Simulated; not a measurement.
# Al2Pt: what the settings do to the optical spectrum, part 2 of 2

Aim: to see which settings the spectrum of Al2Pt depends on, and what each costs. The cell comes from an older database entry, whose edges can differ from later determinations, mostly by under a per cent.

DFT, PBE, plane-wave PAW, default files, scalar-relativistic, independent-particle optical response without local fields.

So far. Step 4 (Volume, +2 %): The conductivity's main peak above 1 eV goes from 8.47 to 8.32 eV and the Drude plasma energy along the first axis goes from 7.95 to 7.87 eV, at about the same cost. Step 5 (Denser mesh, 16×16×16): The conductivity's main peak above 1 eV stays at 8.47 eV and the Drude plasma energy along the first axis stays at 7.95 eV, at 2.8 times the base run's time.

The database entry behind the starting cell differs from later determinations by our own check (0.1 to 0.3 % short, probably kX units), so it need not match the best structure at ambient conditions.

**6. Settings drawn wide**

The geometry of step 2 again, with the k-mesh and the search for a lower state changed.

A run with unusual but legal settings.

Input file input.yaml:

```yaml
crystal:
  lattice:
    - [0.0, 2.955, 2.955]
    - [2.955, 0.0, 2.955]
    - [2.955, 2.955, 0.0]
  atoms:
    - { symbol: Pt, position: [0.0, 0.0, 0.0] }
    - { symbol: Al, position: [0.75, 0.75, 0.75] }
    - { symbol: Al, position: [0.25, 0.25, 0.25] }
kpoints:
  mp_grid: { grid: [4, 4, 4] }
scf:
  occupations: { method: fermi_dirac, width: 0.1 }
  lower_state_search: full
hamiltonian:
  xc: pbe
  pseudopotentials: { kind: paw }
output:
  optics:
    e_range: [0, 20]
    de: 0.05
    sigma: 0.15
    drude_damping: 0.03
    nscf_kmesh: { grid: [12, 12, 12] }
    bands: auto
```

Command:

```console
> dft run input.yaml --threads 2 --pin off --max-ram 5120MiB --backend cpu --events-out ev --progress --plain --runs-dir out
```

Numbers of over 12 decimals in the logs are rounded to 6 here.

Output:

```text
the run goes by scf.lower_state_search full: where its kind and settings allow, a search for a lower-energy state can add stability tests and further SCF calculations, which can take many times as long as the SCF (see the manual's entry of the key); standard usually adds fewer, off none
[...]
Crystal: 3 atoms, lattice volume = 51.606 Å³
Basis set: ecut = 420 eV, 965 PW (Γ)
Bands: 16, of which v1, the nominal top of the filled ones, is band 12 counted from 1 (11 counted from 0)
Symmetry: 48 space group operations
[...]
k-points: 8 of 64
[...]
SCF iter   1: F=—  HF=-13600.671288 eV  |F-HF|=—  |Δ(HF+E_count)|=         —  Δρ=2.05e-3  dr2=1.02e-3  ethr=1.77e-3  ⟨swp⟩=5.2  Hψ=647  notcnv=0
[...]
SCF iter   7: F=-13600.671766 eV  HF=-13600.671766 eV  |F-HF|=3.64e-12  |Δ(HF+E_count)|=  8.19e-11  Δρ=4.84e-8  dr2=1.24e-12  ethr=1.00e-12  ⟨swp⟩=3.4  Hψ=316  notcnv=0
SCF 1 converged in 7 iterations: F = -13600.671766 eV  dr2 = 1.24e-12
[...]
Symmetry: 1 space group operations
k-points: 36 of 64 (time reversal used)
[...]
iter 1 solved again at ethr=3.05e-8 eV; its pass at ethr=3.10e-3 eV (dr2=7.33e-6 eV) is discarded
SCF iter   1: F=—  HF=-13600.671768 eV  |F-HF|=—  |Δ(HF+E_count)|=         —  Δρ=3.95e-7  dr2=5.88e-11  ethr=3.05e-8  ⟨swp⟩=4.1  Hψ=4732  notcnv=0
eigensolver tolerance schedule: the retry pair's looser diagonalisation over-reported the residual by 124514.25 of it (diagonalisation noise at an unbounded share of the residual, at the tolerance the schedule requests for it); recorded, not acted on — ethr = c·dr2/N_el stays at c = 1.0e-1
[...]
SCF iter   2: F=—  HF=-13600.671766 eV  |F-HF|=—  |Δ(HF+E_count)|=   1.31e-6  Δρ=2.14e-7  dr2=1.82e-11  ethr=1.00e-12  ⟨swp⟩=3.1  Hψ=1299  notcnv=0
[...]
SCF iter   7: F=-13600.671766 eV  HF=-13600.671766 eV  |F-HF|=3.64e-12  |Δ(HF+E_count)|=  3.64e-12  Δρ=4.04e-10  dr2=6.97e-17  ethr=1.00e-12  ⟨swp⟩=1.0  Hψ=1296  notcnv=0
SCF 2 converged in 7 iterations: F = -13600.671766 eV  dr2 = 6.97e-17
an SCF from the run's close, with 47 of the crystal's symmetry operations given up (36 k-points in place of 8), reached no lower state that the run goes on to. This is no proof of a minimum
NSCF: frozen V_eff on 72 k-points
output.optics: what the bands over the 61 summed would add to eps1, eps2 and the energy-loss function is held between a lower and an upper bound (5 Lanczos steps). eps1, eps2 and their loss function (loss_summed_bands) are given on every row as the summed bands alone make them. Along an axis, on a row where the two bounds hold the loss function to about 1 % of the greater of itself and 0.5 % of |1/eps|, its cell (loss_completed) is given, with the completed eps1 and eps2 that it is formed of (a cell that is left empty reads nan in the table and null in the record). The two bounds hold it so along every axis on all 400 rows up to 20.000 eV. [rest of the remark cut]
SCF converged after 7 iterations
Free energy (F): -13600.671766 eV
[...]
Internal energy: -13600.616897 eV  (E = F + TS)
E sigma→0 (E₀):  -13600.644332 eV
Entropy (-TS):   -0.054869 eV (-18.290 meV/atom)
Fermi energy:    11.213149 eV
[...]
--- Band table (eV; the first three rows and the last of 8) ---
  k-point 0: bands = [... 8 lower, 7.7304, 7.7304, 14.3565, 15.2140, 15.2140, 15.2140, 16.8222, 16.8222]
  k-point 1: bands = [... 8 lower, 7.7128, 7.7128, 10.5293, 13.6784, 13.6784, 15.1447, 16.8272, 16.8803]
  k-point 2: bands = [... 8 lower, 7.7208, 7.9568, 7.9568, 12.4154, 12.4154, 15.1617, 16.5584, 16.5584]
  k-point 7: bands = [... 8 lower, 7.6508, 8.1719, 8.6334, 8.6334, 10.5322, 16.5985, 16.5985, 17.5707]
```

The job ended after 33 s (2 threads of Intel Xeon Platinum 8259CL at 2.50GHz (Skylake/Cascade Lake), shared host; peak memory 1.1 GiB; 63 s of CPU time).

The column dr2 measures how far the density is from self-consistency, as an energy; F and HF (Harris–Foulkes) agree once it is small.

The run finished with changed settings (kpoints.mp_grid.grid = [4, 4, 4] and scf.lower_state_search = "full"); it serves as a test.

The conductivity's main peak above 1 eV goes from 8.47 to 8.43 eV and the Drude plasma energy along the first axis hardly moves (7.948 to 7.934 eV), at about the same cost.

The Im ε has structure finer than the step of the table below, so its rows give means over 0.5 eV, whole bins alone (the curve runs from 0.3 to 20 eV). Peaks (eV: height): sound run 0.90: 33.1, 4.00: 12.5; this run 0.90: 32.7, 4.00: 12.5.

The runs together. The Im ε by photon energy; means over each step:

| photon energy (eV) | sound run | this run |
| --- | --- | --- |
| 1.0 | 28.3 | 28.0 |
| 1.5 | 9.44 | 9.44 |
| 2.0 | 3.85 | 3.84 |
| 2.5 | 2.53 | 2.55 |
| 3.0 | 3.48 | 3.53 |
| 3.5 | 8.86 | 8.96 |
| 4.0 | 12.3 | 12.4 |
| 4.5 | 10.9 | 10.8 |
| 5.0 | 6.14 | 6.14 |
| 5.5 | 4.36 | 4.38 |
| 6.0 | 3.59 | 3.60 |
| 6.5 | 3.70 | 3.76 |
| 7.0 | 3.63 | 3.70 |
| 7.5 | 3.97 | 4.06 |
| 8.0 | 4.91 | 5.12 |
| 8.5 | 6.23 | 6.27 |
| 9.0 | 3.62 | 3.55 |
| 9.5 | 3.00 | 3.05 |
| 10.0 | 3.05 | 3.07 |
| 10.5 | 2.62 | 2.62 |
| 11.0 | 2.40 | 2.38 |
| 11.5 | 1.99 | 1.98 |
| 12.0 | 1.67 | 1.65 |
| 12.5 | 1.47 | 1.47 |
| 13.0 | 1.36 | 1.36 |
| 13.5 | 1.24 | 1.23 |
| 14.0 | 1.06 | 1.04 |
| 14.5 | 0.831 | 0.824 |
| 15.0 | 0.837 | 0.843 |
| 15.5 | 0.855 | 0.850 |
| 16.0 | 0.772 | 0.773 |
| 16.5 | 0.774 | 0.776 |
| 17.0 | 0.740 | 0.739 |
| 17.5 | 0.744 | 0.743 |
| 18.0 | 0.725 | 0.722 |
| 18.5 | 0.648 | 0.650 |
| 19.0 | 0.715 | 0.722 |
| 19.5 | 0.696 | 0.683 |

**7. Settings drawn wide**

A setting or two is moved away from the usual value to see whether the spectrum cares.

input.yaml, the sections that differ from step 6:

```yaml
kpoints:
  mp_grid: { grid: [9, 9, 9] }
scf:
  occupations: { method: tetrahedron_uncorrected }
  initial_density: { chi_scale: 0.1 }
hamiltonian:
  xc: pbe
  pseudopotentials: { kind: paw }
  dispersion: d4
# crystal, output: as in step 6
```

Output:

```text
[...]
Crystal: 3 atoms, lattice volume = 51.606 Å³
Basis set: ecut = 420 eV, 965 PW (Γ)
Bands: 16, of which v1, the nominal top of the filled ones, is band 12 counted from 1 (11 counted from 0)
[...]
k-points: 35 of 729
[...]
SCF 1 converged in 11 iterations: F = -13601.844602 eV  dr2 = 1.81e-13
[...]
SCF converged after 11 iterations
Free energy (F): -13601.844602 eV
[...]
Fermi energy:    11.407536 eV
[...]
(head of the table of spectra)
# intraband_term = absent (no smearing gave the fillings)
# f_sum_interband_n_eff(xx yy zz) = 19.177929 19.177929 19.177929
# f_sum_interband_n_eff_momentum_only(xx yy zz) = 13.881104 13.881104 13.881104
# n_electrons = 24.000000
# n_bands = 60
# n_bands_set_by = photon_energy
# valid_up_to_ev = 41.468607
# evaluated_top_ev = 146.050000
# all_electron_strengths = true
# band_completion = not_completed (unsmeared_fillings)
```

Wall time 6.7 s (2 threads); peak memory 0.4 GiB.

**8. The ladder**

Missteps, static runs and runs along another axis are left out of this table.

Times are for 2 threads of Intel Xeon Platinum 8259CL at 2.50GHz (Skylake/Cascade Lake), shared host. The runs compared:

| no. | run | Drude plasma energy, first axis (eV) | main peak of the optical conductivity above 1 eV, first axis (eV) | time | memory (GiB) |
| --- | --- | --- | --- | --- | --- |
| 1 | spectrum | 7.948 | 8.466 | 31 s | 1.1 |
| 2 | volume, +2 % | 7.872 | 8.320 | 30 s | 1.1 |
| 3 | denser mesh, 16×16×16 | 7.949 | 8.466 | 85 s | 1.3 |

**9. Outcome**

| Item | Value |
| --- | --- |
| main peak of the optical conductivity above 1 eV, first axis | 8.47 eV |
| Drude plasma energy, first axis | 7.95 eV |

In words: The Drude plasma energy along the first axis changes by under 1 % in “volume, +2 %” and “denser mesh, 16×16×16”. Along x the bare Drude plasma energy is 7.9 eV; Re ε first rises through zero at 2.85 eV, far lower, because interband transitions screen the carriers. Im ε is 2.9 there, so the loss peak at that energy is weak. In the base run ε includes the program's bounded estimate of what the bands above those summed add. The carriers' damping of 0.03 eV is typed, not computed; at 0.8 eV the carriers give 12 % of Im ε along the first axis; the rest comes from the sum over bands, which at low energy also holds close bands and the noise of the mesh. Spin-orbit coupling is left out although heavy atoms are present. The Fermi-Dirac width of 0.1 eV acts as an electron temperature of 1200 K in the carriers' term.

[Logs are printed without paths, hosts, clocks, repeated set-up lines and the standing remarks that a program may print on its own settings, such as how far it seeks lower states.]

[Hosts, paths, dates, database ids (printed as entryN), source tags and the programs' standing remarks are cut or masked in the printed files.]
